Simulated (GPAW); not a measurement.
# S K ELNES/XANES of BaS (Fm-3m) from DFT, part 3 of 3

What does one-electron theory with a core hole give for the S K edge of BaS (Fm-3m)?

GPAW 26.7.0; X-ray absorption from dipole matrix elements to empty bands, plane-wave PAW PBE.

So far. Step 7 (Excitation energy, S atom 2): The total-energy difference is 2465.47 eV.

## (8) Reference energy of the supercell

Level of this step: plane-wave PAW DFT, PBE, self-consistent field (GPAW).

The cell and mesh change for the next run, so it gets a reference energy of its own.

File scf.py:

```python
import numpy as np
from ase import Atoms
from ase.parallel import parprint, paropen
from gpaw import GPAW, PW, FermiDirac, Mixer, MixerDif, setup_paths
from gpaw.test import gen
setup_paths.insert(0, '.')
gen('S', name='nch1s', xcname='PBE', corehole=(1, 0, 0), write_xml=True)
from gpaw.mpi import world
world.barrier()

atoms = Atoms('Ba3S3',
    cell=[[0, -3.19375, -3.19375],
     [0, -3.19375, 3.19375],
     [-9.58125, -3.19375, 0]],
    scaled_positions=[[0, 0, 0],
     [0.33333333, 0.33333333, 0.33333333],
     [0.66666667, 0.66666667, 0.66666667],
     [0.16666667, 0.16666667, 0.66666667],
     [0.5, 0.5, 0],
     [0.83333333, 0.83333333, 0.33333333]],
    pbc=True)
atoms.calc = calc = GPAW(legacy_gpaw=True, mode=PW(430), xc='PBE', setups={3: 'nch1s'},
    kpts={'size': (3, 3, 3), 'gamma': True}, occupations=FermiDirac(0.02),
    charge=0, mixer=Mixer(0.1, 5, 50), maxiter=150,
    convergence={'density': 0.0001}, txt='scf.txt')
energy = atoms.get_potential_energy() + calc.get_reference_energy()
ef = calc.get_fermi_level()
out = dict(energy=energy, fermi=ef, forces=atoms.get_forces().tolist())
parprint(f'all-electron energy {energy:.4f} eV, Fermi level {ef:.4f} eV')
ev = np.array([[calc.get_eigenvalues(k, s) for k in range(len(calc.get_ibz_k_points()))] for s in range(calc.get_number_of_spins())])
out['homo'], out['lumo'], out['counts'] = ev[ev < ef].max(), ev[ev > ef].min(), sorted(set((ev < ef).sum((0, 2)).tolist()))
out['filled'] = (ev[:, 0] < ef).sum(1).tolist()
import json
with paropen('out.json', 'w') as f:
    json.dump(out, f)
```

Started as:

```bash
> OMP_NUM_THREADS=1 mpirun -n 4 gpaw python scf.py
```

Numbers of over 12 decimals in the logs are rounded to 6 here.

What it wrote:

```text
Input parameters:
  convergence: {density: 0.0001}
  kpts: {gamma: True,
         size: (3, 3, 3)}
  maxiter: 150
  mixer: {backend: pulay,
          beta: 0.1,
          method: separate,
          nmaxold: 5,
          weight: 50}
  mode: {ecut: 430.0,
         name: pw}
  occupations: {fixmagmom: False,
                name: fermi-dirac,
                width: 0.02}
  setups: {3: nch1s}
  xc: PBE

Initialize ...

[...]
warnings.warn(
<dir> UserWarning: Using symmetrized grid: (49,49,49).

  warnings.warn('Using symmetrized grid: ({},{},{}).\n'.format(*N_c))
<dir> UserWarning: Using symmetrized grid: (49,49,49).

  warnings.warn('Using symmetrized grid: ({},{},{}).\n'.format(*N_c))
<dir> UserWarning: Using symmetrized grid: (49,49,49).

  warnings.warn('Using symmetrized grid: ({},{},{}).\n'.format(*N_c))
all-electron energy -696436.8092 eV, Fermi level 5.9077 eV
[key lines of the parts left out:]
Converged after 16 iterations.
Dipole moment: (-0.000000, 0.000000, -0.000000) |e|*Ang
Free energy:    -30.421696
Fermi level: 5.90772
```

Wall time 16 s (4 MPI ranks of Arm Neoverse V2, shared host); peak memory 0.27 GiB; 64 s of CPU time.

Reference energy: -696436.809 eV with the cores included.

## (9) Spectrum with FCH, S atom 2

A smaller cell brings the holes closer; here they are 4.5 Å apart.

Changed against the first core-hole run: supercell atoms from 12 to 6; the field's mesh follows (2×2×2 to 3×3×3).

File xas.py:

```python
import numpy as np
from ase import Atoms
from ase.parallel import parprint, paropen
from gpaw import GPAW, PW, FermiDirac, Mixer, MixerDif, setup_paths
from gpaw.test import gen
setup_paths.insert(0, '.')
gen('S', name='fch1s', xcname='PBE', corehole=(1, 0, 1), write_xml=True)
from gpaw.mpi import world
world.barrier()

atoms = Atoms('Ba3S3',
    cell=[[0, -3.19375, -3.19375],
     [0, -3.19375, 3.19375],
     [-9.58125, -3.19375, 0]],
    scaled_positions=[[0, 0, 0],
     [0.33333333, 0.33333333, 0.33333333],
     [0.66666667, 0.66666667, 0.66666667],
     [0.16666667, 0.16666667, 0.66666667],
     [0.5, 0.5, 0],
     [0.83333333, 0.83333333, 0.33333333]],
    pbc=True)
atoms.calc = calc = GPAW(legacy_gpaw=True, mode=PW(430), xc='PBE', setups={3: 'fch1s'},
    kpts={'size': (3, 3, 3), 'gamma': True}, occupations=FermiDirac(0.02),
    charge=0, mixer=Mixer(0.1, 5, 50), maxiter=150,
    convergence={'density': 0.0001}, txt='scf.txt')
energy = atoms.get_potential_energy() + calc.get_reference_energy()
ef = calc.get_fermi_level()
out = dict(energy=energy, fermi=ef, forces=atoms.get_forces().tolist())
parprint(f'all-electron energy {energy:.4f} eV, Fermi level {ef:.4f} eV')
ev = np.array([[calc.get_eigenvalues(k, s) for k in range(len(calc.get_ibz_k_points()))] for s in range(calc.get_number_of_spins())])
out['homo'], out['lumo'], out['counts'] = ev[ev < ef].max(), ev[ev > ef].min(), sorted(set((ev < ef).sum((0, 2)).tolist()))
out['filled'] = (ev[:, 0] < ef).sum(1).tolist()

from ase.units import Ha
from gpaw.xas import dipole_matrix_elements
nb = int(calc.get_number_of_electrons() / 2) + 119
top, nb = nb, nb + 8 + nb // 12
nscf = calc.fixed_density(kpts={'size': (4, 4, 4), 'gamma': True}, nbands=nb,
    convergence={'bands': top, 'eigenstates': 1e-5}, maxiter=60, txt='nscf.txt')
cell = atoms.cell.array
ops = [cell.T @ U.T @ np.linalg.inv(cell.T) for U in nscf.wfs.kd.symmetry.op_scc]
filled = [24]  # bands filled in the ground state, by spin
E = np.arange(-6, 34, 0.1)
fwhm = np.interp(E, [4, 25], [0.9, 3.5])
Y, X, zero, highest = 0, 0, 1e9, 1e9
for spin in range(nscf.get_number_of_spins()):
    wfs = nscf.wfs
    A = dipole_matrix_elements(wfs.setups[3])
    eps = np.zeros((wfs.kd.nibzkpts, nb))
    d = np.zeros((3, A.shape[1], wfs.kd.nibzkpts, nb), complex)
    for kpt in wfs.kpt_u:
        if kpt.s == spin and 3 in kpt.P_ani:
            eps[kpt.k] = kpt.eps_n * Ha
            d[:, :, kpt.k] = (kpt.weight * wfs.nspins / 2) ** 0.5 * np.inner(A, kpt.P_ani[3])
    world.sum(eps)
    world.sum(d)
    T = np.einsum('amkn,bmkn->abkn', d, d.conj()).real
    T = sum(np.einsum('ai,ijkn,bj->abkn', R, T, R) for R in ops) / len(ops)
    empty = np.ones_like(eps, bool) & (np.arange(nb) >= filled[spin])
    zero, highest = min(zero, eps[empty].min()), min(highest, eps[:, top - 1].min())
    lines = [(eps, T, empty)] if spin == 0 else lines + [(eps, T, empty)]
for eps, T, empty in lines:
    f = np.einsum('aakn->akn', T).reshape(3, -1)
    x = eps.ravel() - zero
    w = np.interp(x, E, fwhm) / 2.35482
    g = np.exp(-0.5 * ((E[:, None] - x) / w) ** 2) / (w * (2 * np.pi) ** 0.5)
    Y = Y + (f * empty.ravel()) @ g.T
    X = X + (f * ~empty.ravel()) @ g.T
out.update(E=E.round(2).tolist(), xas=Y.tolist(), xes=X.tolist(), zero=zero, valid=highest - zero, nk=len(eps), nb=nb)
for i in range(0, len(E), 10):
    parprint(f'{E[i]:7.2f}', *(f'{v:10.3e}' for v in Y[:, i]))
import json
with paropen('out.json', 'w') as f:
    json.dump(out, f)
```

Started as:

```bash
> OMP_NUM_THREADS=1 mpirun -n 4 gpaw python xas.py
```

What it wrote:

```text
Input parameters:
  convergence: {density: 0.0001}
  kpts: {gamma: True,
         size: (3, 3, 3)}
  maxiter: 150
  mixer: {backend: pulay,
          beta: 0.1,
          method: separate,
          nmaxold: 5,
          weight: 50}
  mode: {ecut: 430.0,
         name: pw}
  occupations: {fixmagmom: False,
                name: fermi-dirac,
                width: 0.02}
  setups: {3: fch1s}
  xc: PBE

Initialize ...

[...]
warnings.warn('Using symmetrized grid: ({},{},{}).\n'.format(*N_c))
<dir> UserWarning: Initial realspace grid (24,24,49) inconsistent with symmetries.
  warnings.warn(
<dir> UserWarning: Using symmetrized grid: (49,49,49).

  warnings.warn('Using symmetrized grid: ({},{},{}).\n'.format(*N_c))
all-electron energy -693961.3743 eV, Fermi level 6.2155 eV
[...]
32.00  2.648e-06  2.433e-06  2.433e-06
  33.00  2.653e-06  2.281e-06  2.281e-06
[key lines of the parts left out:]
Converged after 21 iterations.
Dipole moment: (-0.081994, 0.023129, 0.000000) |e|*Ang
Free energy:    -49.132943
Fermi level: 6.21555
```

The job ended after 2.5 min (4 MPI ranks; peak memory 0.4 GiB).

| E (eV) | first run | this run |
| --- | --- | --- |
| -2.0 | 0.00 | 0.00 |
| -1.0 | 0.00 | 0.00 |
| 0.0 | 0.04 | 0.01 |
| 1.0 | 0.46 | 0.29 |
| 2.0 | 0.91 | 1.08 |
| 3.0 | 1.92 | 1.42 |
| 4.0 | 1.12 | 1.50 |
| 5.0 | 1.22 | 1.28 |
| 6.0 | 1.91 | 1.20 |
| 7.0 | 0.88 | 1.24 |
| 8.0 | 0.62 | 0.64 |
| 9.0 | 0.62 | 0.71 |
| 10.0 | 0.71 | 0.85 |
| 11.0 | 0.87 | 0.93 |
| 12.0 | 1.05 | 1.02 |
| 13.0 | 1.02 | 0.99 |
| 14.0 | 1.07 | 1.06 |
| 15.0 | 1.04 | 1.07 |
| 16.0 | 1.02 | 1.05 |
| 17.0 | 1.02 | 1.00 |
| 18.0 | 0.99 | 0.95 |
| 19.0 | 1.00 | 0.99 |
| 20.0 | 1.08 | 1.11 |
| 21.0 | 1.10 | 1.14 |
| 22.0 | 1.01 | 1.05 |
| 23.0 | 0.86 | 0.90 |
| 24.0 | 0.74 | 0.77 |
| 25.0 | 0.70 | 0.72 |
| 26.0 | 0.71 | 0.77 |
| 27.0 | 0.78 | 0.85 |
| 28.0 | 0.90 | 0.91 |
| 29.0 | 1.00 | 0.95 |
| 30.0 | 1.04 | 1.00 |

The scaled spectrum changes by 18 % r.m.s. The highest intensity below 16 eV goes from 2.9 eV (1.96) to 2.5 eV (1.61).

The photon energy of the zero moves by -0.49 eV.

## (10) What the core hole does

Both curves are counted from their own zero, so only the shift of weight within the empty states shows.

| E (eV) | no hole | FCH |
| --- | --- | --- |
| -2.0 | 0.00 | 0.00 |
| -1.0 | 0.00 | 0.00 |
| 0.0 | 0.00 | 0.04 |
| 1.0 | 0.24 | 0.46 |
| 2.0 | 0.68 | 0.91 |
| 3.0 | 0.98 | 1.92 |
| 4.0 | 1.94 | 1.12 |
| 5.0 | 0.85 | 1.22 |
| 6.0 | 1.44 | 1.91 |
| 7.0 | 2.11 | 0.88 |
| 8.0 | 1.22 | 0.62 |
| 9.0 | 0.60 | 0.62 |
| 10.0 | 0.62 | 0.71 |
| 11.0 | 0.80 | 0.87 |
| 12.0 | 1.09 | 1.05 |
| 13.0 | 0.94 | 1.02 |
| 14.0 | 0.94 | 1.07 |
| 15.0 | 1.11 | 1.04 |
| 16.0 | 1.06 | 1.02 |
| 17.0 | 0.98 | 1.02 |
| 18.0 | 0.95 | 0.99 |
| 19.0 | 0.93 | 1.00 |
| 20.0 | 0.99 | 1.08 |
| 21.0 | 1.16 | 1.10 |
| 22.0 | 1.23 | 1.01 |
| 23.0 | 1.04 | 0.86 |
| 24.0 | 0.79 | 0.74 |
| 25.0 | 0.65 | 0.70 |
| 26.0 | 0.64 | 0.71 |
| 27.0 | 0.74 | 0.78 |
| 28.0 | 0.86 | 0.90 |
| 29.0 | 0.89 | 1.00 |
| 30.0 | 0.86 | 1.04 |

With each curve scaled to its own mean, the area from −2 to 6 eV with the hole is 6.6 against 5.2, and the centre of weight from −1 to 20 eV moves by -0.1 eV, while the pattern of peaks shifts by -1.0 eV: the hole pulls the absorber's empty states down.

## (11) What came out

```yaml
absorber_and_edge: S K, atom 2 of the ground-state input (counted from 1)
surroundings: 6 Ba at 3.19 Å (octahedral, site symmetry m-3m)
highest_intensity_below_16_ev: 2.9 eV above the zero, height 1.96
photon_energy_of_the_zero_with_the_added_terms: 2465.7 eV (raw 2482.6 eV; uncertain by a few eV)
```

In words: The S K edge of atom 2, with 6 Ba at 3.19 Å (octahedral, site symmetry m-3m), has its highest intensity of the first 16 eV at 2.9 eV above the zero, near 2469 eV in photon energy (uncertain by a few eV), 2.0 times the mean level of the first 20 eV (Gaussian full width 0.9 eV up to 4 eV, rising linearly to 3.5 eV at 25 eV). With each curve scaled to its own mean, the area from −2 to 6 eV with the hole is 6.6 against 5.2, and the centre of weight from −1 to 20 eV moves by -0.1 eV, while the pattern of peaks shifts by -1.0 eV: the hole pulls the absorber's empty states down. The neutral-cell energy lies -0.1 eV from the charged-cell zero, a gap made of the charged-cell error and of where the added electron settles. The neutral-cell energy with a spin-polarised hole lies -0.2 eV from the charged-cell zero, a gap made of the charged-cell error and of where the added electron settles. Changing the supercell atoms from 12 to 6 alters the shape by 18 % r.m.s., a modest effect on the whole. The mesh is coarse (0.43 Å⁻¹ between points), so small maxima may be mesh ripples. The structure is a published determination, not relaxed.

[Banner, clock and machine lines of the logs are left out without a mark of their own.]

[Logs are printed without paths, hosts, clocks, repeated set-up lines and the standing remarks that a program may print on its own settings, such as how far it seeks lower states.]

[Hosts, paths, dates, database ids (printed as entryN), source tags and the programs' standing remarks are cut or masked in the printed files.]

[Lists of maxima count a maximum above −3 eV only where it reaches 4 % of the highest in the window and stands out from its surroundings by 2 % of it (1.5 % where it reaches 55 %); shoulders and weaker maxima are passed over, and of the rest the first, up to two pre-edge ones and the few strongest are named.]
